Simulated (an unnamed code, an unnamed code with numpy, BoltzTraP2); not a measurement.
# Strain and the band edges of BP

What does a small strain do to the gap and valleys of BP?

Calculated with the unnamed code; DFT LDA, scalar-relativistic, plane waves, PAW.

Most raw output is cut from this account.

**1. The starting structure**

The structure is cubic, space group F-43m (No. 216). Conventional cell: a = 4.538 Å, b = 4.538 Å, c = 4.538 Å, α = 90.00°, β = 90.00°, γ = 90.00°. B has 4 P at 1.97 Å nearest. Nearest to P lie 4 B at 1.97 Å. Farther neighbours are not listed.

**2. Run at the given cell**

The cell keeps its given size, so that the results do not carry the functional's error in volume. Symmetry or small forces leave the ions in place.

input.yaml

```yaml
crystal:
  lattice:
    - [0.0, 2.269, 2.269]
    - [2.269, 0.0, 2.269]
    - [2.269, 2.269, 0.0]
  atoms:
    - { symbol: B, position: [0.0, 0.0, 0.0] }
    - { symbol: P, position: [0.75, 0.75, 0.75] }
kpoints:
  mp_grid: { grid: [10, 10, 10] }
hamiltonian:
  xc: lda
scf:
  occupations: { method: gaussian, width: 0.02 }
output:
  forces: true
  stress: true
  eigenvalues: true
  populations: true
  write_density: true
  write_potential: true
  elf: true
  volumetric_format: npy
```

On the command line:

```
$ dft run input.yaml --threads 2 --pin off --max-ram 5120MiB --backend cpu --events-out ev --progress --plain --runs-dir out
```

The job ended after 1.1 s (2 threads of Arm Neoverse V1, shared host; peak memory 0.27 GiB).

Numbers from this step:

| Property | Result |
| --- | --- |
| free energy | -876.6255 eV |
| pressure | -5.226 GPa |
| energy per atom | -438.3128 eV |
| volume per atom | 11.68 Å³ |
| VBM k | 0, 0, 0 |
| CBM k | 0, 0.4, 0.4 |
| gap on the ground-state mesh | 1.187 eV |
| direct gap on the ground-state mesh | 3.376 eV |

At this level the gap is 1.19 eV on the k-mesh of the self-consistent run, which can miss the band edges.

**3. Curvature at the band edges**

Central differences along 13 directions give the curvature at each extremum. Two step lengths are used, which the caption names.

input.yaml, the sections that differ from step 2:

```yaml
scf:
  occupations: { method: gaussian, width: 0.01 }
  n_extra_bands: 8
output:
  eigenvalues: true
  eigenstates:
    kpoints:
      - [0.0, 0.41258618, 0.41258618]
      - [0.0, 0.415475161, 0.415475161]
      - [0.002888981, 0.41258618, 0.415475161]
      - [0.002888981, 0.415475161, 0.41258618]
      - [0.002042818, 0.414628998, 0.416671815]
      - [-0.002042818, 0.414628998, 0.41258618]
      - [0.002042818, 0.416671815, 0.414628998]
      - [-0.002042818, 0.41258618, 0.414628998]
      [... 98 more points cut here ...]
checkpoint:
  read: start.run
  write: ck
  compress: false
  write_wavefunctions: false
  write_every: 100000
# crystal, kpoints, hamiltonian: as in step 2
```

Wall time 2.1 s (2 threads); peak memory 0.26 GiB; 4 s of CPU time.

Numbers from this step:

- gap: 1.183 eV
- least direct gap at the extrema: 3.376 eV

Principal masses from central differences at 0.008 and 0.03 1/Å; none where several bands meet, where no mass tensor could be fitted or where the gap at the point is too small for a parabola. Band extrema:

```
      band     point  k1      k2      k3  valleys in the zone  degeneracy  E - E_VBM (eV)  direct gap there (eV)  m1 (m_e)  m2 (m_e)  m3 (m_e)  DOS mass of one valley (m_e)  conductivity mass (m_e)  non-parabolicity (1/eV)
conduction  Γ-X 0.83   0  0.4126  0.4126                    6           1           1.183                  5.115     0.225     0.225      1.23                         0.396                    0.309                        -
   valence         Γ   0       0       0                    1           3               0                  3.376         -         -         -                             -                        -                        -
```

The refined gap is 1.183 eV, 4 meV under the value on the ground-state mesh, which misses an extremum. The valence top is threefold here, which spin–orbit coupling would split.

**4. Strained cell: uniform, +0.5 %**

Uniform scaling of the cell gives the volume potentials and the stiffness against it.

The cell differs from the one that the last finished run ended in (a 3.209 → 3.225 Å, b 3.209 → 3.225 Å, c 3.209 → 3.225 Å).

input.yaml

```yaml
crystal:
  lattice:
    - [0.0, 2.280345, 2.280345]
    - [2.280345, 0.0, 2.280345]
    - [2.280345, 2.280345, 0.0]
  atoms:
    - { symbol: B, position: [0.0, 0.0, 0.0] }
    - { symbol: P, position: [0.75, 0.75, 0.75] }
kpoints:
  mp_grid: { grid: [8, 8, 8] }
hamiltonian:
  xc: lda
scf:
  occupations: { method: gaussian, width: 0.01 }
  n_extra_bands: 8
output:
  forces: true
  stress: true
  eigenvalues: true
  eigenstates:
    kpoints:
      - [0.0, 0.41258618, 0.41258618]
      - [0.41258618, 0.0, 0.41258618]
      - [0.41258618, 0.41258618, 0.0]
      - [0.0, 0.0, 0.0]
  write_potential: true
  volumetric_format: npy
```

Elapsed: 0.88 s, on 2 threads; peak memory 0.25 GiB.

From the run's Fermi level; bands 1 to 4 are filled. Levels at the listed points:

```
    k1      k2      k3  band 2 (eV)  band 3 (eV)  band 4 (eV)  band 5 (eV)  band 6 (eV)  band 7 (eV)
     0  0.4126  0.4126       -7.854       -4.497       -4.497       0.5851        1.535        10.34
0.4126       0  0.4126       -7.854       -4.497       -4.497       0.5851        1.535        10.34
0.4126  0.4126       0       -7.854       -4.497       -4.497       0.5851        1.535        10.34
     0       0       0      -0.6158      -0.6158      -0.6158        2.738        2.738        2.738
```

The pressure is -7.47 GPa.

The run ends at a pressure of -7.47 GPa.

**5. Strained cell: uniform, -0.5 %**

The same strain reversed: the difference of the two runs gives the linear term.

The cell differs from the one that the last finished run ended in (a 3.225 → 3.193 Å, b 3.225 → 3.193 Å, c 3.225 → 3.193 Å).

Edit input.yaml of step 4 so:

```diff
@@ -2,5 +2,5 @@
   lattice:
-    - [0.0, 2.280345, 2.280345]
-    - [2.280345, 0.0, 2.280345]
-    - [2.280345, 2.280345, 0.0]
+    - [0.0, 2.257655, 2.257655]
+    - [2.257655, 0.0, 2.257655]
+    - [2.257655, 2.257655, 0.0]
   atoms:
```

It took 0.88 s on 2 threads; peak memory 0.25 GiB.

From the run's Fermi level; bands 1 to 4 are filled. Levels at the listed points:

```
    k1      k2      k3  band 2 (eV)  band 3 (eV)  band 4 (eV)  band 5 (eV)  band 6 (eV)  band 7 (eV)
     0  0.4126  0.4126       -7.936       -4.584       -4.584       0.5642        1.518         10.6
0.4126       0  0.4126       -7.936       -4.584       -4.584       0.5642        1.518         10.6
0.4126  0.4126       0       -7.936       -4.584       -4.584       0.5642        1.518         10.6
     0       0       0      -0.6004      -0.6004      -0.6004        2.799        2.799        2.799
```

The pressure is -2.80 GPa.

The run ends at a pressure of -2.80 GPa.

**6. Strained cell: along z, +0.5 %**

A stretch along z lowers the symmetry: it can split degenerate edges and shift valleys on the z axis against those on x and y.

The cell differs from the one that the last finished run ended in (a 3.193 → 3.217 Å, b 3.193 → 3.217 Å, c 3.193 → 3.209 Å).

Edit input.yaml of step 5 so:

```diff
@@ -2,5 +2,5 @@
   lattice:
-    - [0.0, 2.257655, 2.257655]
-    - [2.257655, 0.0, 2.257655]
-    - [2.257655, 2.257655, 0.0]
+    - [0.0, 2.269, 2.280345]
+    - [2.269, 0.0, 2.280345]
+    - [2.269, 2.269, 0.0]
   atoms:
```

Wall time 1.4 s (2 threads); peak memory 0.27 GiB.

From the run's Fermi level; bands 1 to 4 are filled. Levels at the listed points:

```
    k1      k2      k3  band 2 (eV)  band 3 (eV)  band 4 (eV)  band 5 (eV)  band 6 (eV)  band 7 (eV)
     0  0.4126  0.4126       -7.861       -4.545       -4.534       0.5595        1.515        10.36
0.4126       0  0.4126       -7.861       -4.545       -4.534       0.5595        1.515        10.36
0.4126  0.4126       0       -7.915        -4.49        -4.49       0.6233        1.566        10.43
     0       0       0      -0.6407       -0.592       -0.592        2.751        2.751        2.779
```

The run ends at a pressure of -5.98 GPa.

**7. Strained cell: along z, -0.5 %**

The opposite sign, so that central differences cancel the even orders.

The cell differs from the one that the last finished run ended in (a 3.217 → 3.201 Å, b 3.217 → 3.201 Å, γ 59.8 → 60.2°).

Edit input.yaml of step 6 so:

```diff
@@ -2,4 +2,4 @@
   lattice:
-    - [0.0, 2.269, 2.280345]
-    - [2.269, 0.0, 2.280345]
+    - [0.0, 2.269, 2.257655]
+    - [2.269, 0.0, 2.257655]
     - [2.269, 2.269, 0.0]
```

Run time: 1.3 s. Hardware: 2 threads; peak memory 0.27 GiB; 2.5 s of CPU time.

From the run's Fermi level; bands 1 to 4 are filled. Levels at the listed points:

```
    k1      k2      k3  band 2 (eV)  band 3 (eV)  band 4 (eV)  band 5 (eV)  band 6 (eV)  band 7 (eV)
     0  0.4126  0.4126       -7.922       -4.538       -4.527       0.5982        1.546        10.45
0.4126       0  0.4126       -7.922       -4.538       -4.527       0.5982        1.546        10.45
0.4126  0.4126       0       -7.867       -4.583       -4.583       0.5336        1.494        10.51
     0       0       0      -0.6165      -0.6165      -0.5678        2.765        2.793        2.793
```

The run ends at a pressure of -4.42 GPa.

**8. Strained cell: shear along [111], +0.5 %**

A shear along [111] gives the trigonal potential and C44. The ions follow it, since the sublattices can shift against each other.

The cell differs from the one that the last finished run ended in (a 3.201 → 3.225 Å, b 3.201 → 3.225 Å, c 3.209 → 3.225 Å, α 59.9 → 59.3°, β 59.9 → 59.3°, γ 60.2 → 59.3°).

Edit input.yaml of step 7 so:

```diff
@@ -2,5 +2,5 @@
   lattice:
-    - [0.0, 2.269, 2.257655]
-    - [2.269, 0.0, 2.257655]
-    - [2.269, 2.269, 0.0]
+    - [0.02269, 2.280345, 2.280345]
+    - [2.280345, 0.02269, 2.280345]
+    - [2.280345, 2.280345, 0.02269]
   atoms:
@@ -27 +27,5 @@
   volumetric_format: npy
+relax:
+  adjacent_minimum: "off"
+  f_tol: 0.002
+  max_steps: 30
```

Elapsed: 4.3 s, on 2 threads; peak memory 0.29 GiB.

From the run's Fermi level; bands 1 to 4 are filled. Levels at the listed points:

```
    k1      k2      k3  band 2 (eV)  band 3 (eV)  band 4 (eV)  band 5 (eV)  band 6 (eV)  band 7 (eV)
     0  0.4126  0.4126       -7.912       -4.637       -4.477       0.5475        1.521        10.42
0.4126       0  0.4126       -7.912       -4.637       -4.477       0.5475        1.521        10.42
0.4126  0.4126       0       -7.912       -4.637       -4.477       0.5475        1.521        10.42
     0       0       0      -0.7076      -0.5848      -0.5848        2.571        2.836        2.836
```

**9. Strained cell: shear along [111], -0.5 %**

The cell differs from the one that the last finished run ended in (a 3.225 → 3.193 Å, b 3.225 → 3.193 Å, c 3.225 → 3.193 Å, α 59.3 → 60.7°, β 59.3 → 60.7°, γ 59.3 → 60.7°).

Edit input.yaml of step 8 so:

```diff
@@ -2,5 +2,5 @@
   lattice:
-    - [0.02269, 2.280345, 2.280345]
-    - [2.280345, 0.02269, 2.280345]
-    - [2.280345, 2.280345, 0.02269]
+    - [-0.02269, 2.257655, 2.257655]
+    - [2.257655, -0.02269, 2.257655]
+    - [2.257655, 2.257655, -0.02269]
   atoms:
```

Run time: 4.5 s. Hardware: 2 threads; peak memory 0.29 GiB.

From the run's Fermi level; bands 1 to 4 are filled. Levels at the listed points:

```
    k1      k2      k3  band 2 (eV)  band 3 (eV)  band 4 (eV)  band 5 (eV)  band 6 (eV)  band 7 (eV)
     0  0.4126  0.4126       -7.931       -4.658       -4.493       0.5281        1.502         10.4
0.4126       0  0.4126       -7.931       -4.658       -4.493       0.5281        1.502         10.4
0.4126  0.4126       0       -7.931       -4.658       -4.493       0.5281        1.502         10.4
     0       0       0       -0.684       -0.684      -0.5656        2.649        2.649        2.886
```

The relaxation ends 0.2 meV an atom lower, with a largest force component of 2.9e-4 eV/Å.

**10. Deformation potentials**

Levels of different cells share no zero. Differences between bands need none; single edges are taken against the potential at the nuclei.

This step: DFT LDA, scalar-relativistic, plane waves, PAW (unnamed code with numpy post-processing).

This step gave:

```
bulk modulus                            : 155.8 GPa
conduction volume potential             : 2.936 eV, from the electrostatic potential at the nuclei
valence volume potential                : 1.728 eV, from the electrostatic potential at the nuclei
C11                                     : 333.6 GPa
C12                                     : 66.9 GPa
C44                                     : 183.2 GPa
shear deformation potential b           : -3.246 eV (Bir-Pikus, valence band at Γ)
shear deformation potential d           : -4.641 eV (Bir-Pikus, valence band at Γ)
Ξu of the Δ valleys                     : 12.84 eV, Herring-Vogt Xi_u of that conduction valley
volume deformation potential of the gap : 1.208 eV, dE_gap/dlnV
pressure coefficient of the gap         : -7.8 meV/GPa
```

Central differences at +-0.005; hydro per unit volume strain; trig: xy = yz = xz; mean over a degenerate set; potential at the nuclei: smooth potential under a Gaussian of 0.2 Å, mean over atoms; neither reference gives absolute potentials. Deformation, by row:

```
strain        band     point  kx (Å⁻¹)  ky (Å⁻¹)  kz (Å⁻¹)  dE/d(strain), from the electrostatic potential at the nuclei (eV)  the same from the deepest semicore band (eV)  lowest branch less the mean (eV)  highest branch less the mean (eV)
 hydro  conduction  Γ-X 0.83     1.143         0         0                                                              2.936                                             -                                 -                                  -
 hydro     valence         Γ         0         0         0                                                              1.728                                             -                                 0                                  0
    zz  conduction  Γ-X 0.83     1.143         0         0                                                             -1.333                                             -                                 -                                  -
    zz  conduction  Γ-X 0.83         0         0     1.143                                                               11.5                                             -                                 -                                  -
    zz     valence         Γ         0         0         0                                                              1.736                                             -                            -6.492                              3.246
  trig  conduction  Γ-X 0.83     1.143         0         0                                                              0.057                                             -                                 -                                  -
  trig     valence         Γ         0         0         0                                                              0.001                                             -                            -16.08                              8.039
```

One per cent more volume, by uniform scaling, moves the gap of 1.18 eV by +12 meV.

**11. What came out**

```
bulk modulus                            : 155.8 GPa
conduction volume potential             : 2.936 eV, from the electrostatic potential at the nuclei
valence volume potential                : 1.728 eV, from the electrostatic potential at the nuclei
C11                                     : 333.6 GPa
C12                                     : 66.9 GPa
C44                                     : 183.2 GPa
shear deformation potential b           : -3.246 eV (Bir-Pikus, valence band at Γ)
shear deformation potential d           : -4.641 eV (Bir-Pikus, valence band at Γ)
Ξu of the Δ valleys                     : 12.84 eV, Herring-Vogt Xi_u of that conduction valley
volume deformation potential of the gap : 1.208 eV, dE_gap/dlnV
pressure coefficient of the gap         : -7.8 meV/GPa
```

What this shows: The gap changes by 1.21 eV per unit of uniform volume strain, and by -8 meV per GPa of hydrostatic pressure. Uniform shrinking of the cell narrows the gap. A stretch along a cube axis splits the equivalent conduction valleys, which repopulates them and changes the conductivity mass. Differences between bands need no reference. Shifts of a single edge depend on the reference, and the one used here is not absolute. The cell is held at the given size, where this functional leaves a pressure of -5.2 GPa; gaps, masses and elastic constants belong to that cell. Without spin–orbit coupling the valence top is threefold; the coupling would split off one band and change the heavy-hole masses.

[Launcher and loader lines and one remark on files are left out of these logs.]

[Logs are printed without paths, hosts, clocks, repeated set-up lines and the standing remarks that a program may print on its own settings, such as how far it seeks lower states.]

[Hosts, paths, dates, database ids (printed as entryN), source tags and the programs' standing remarks are cut or masked in the printed files.]
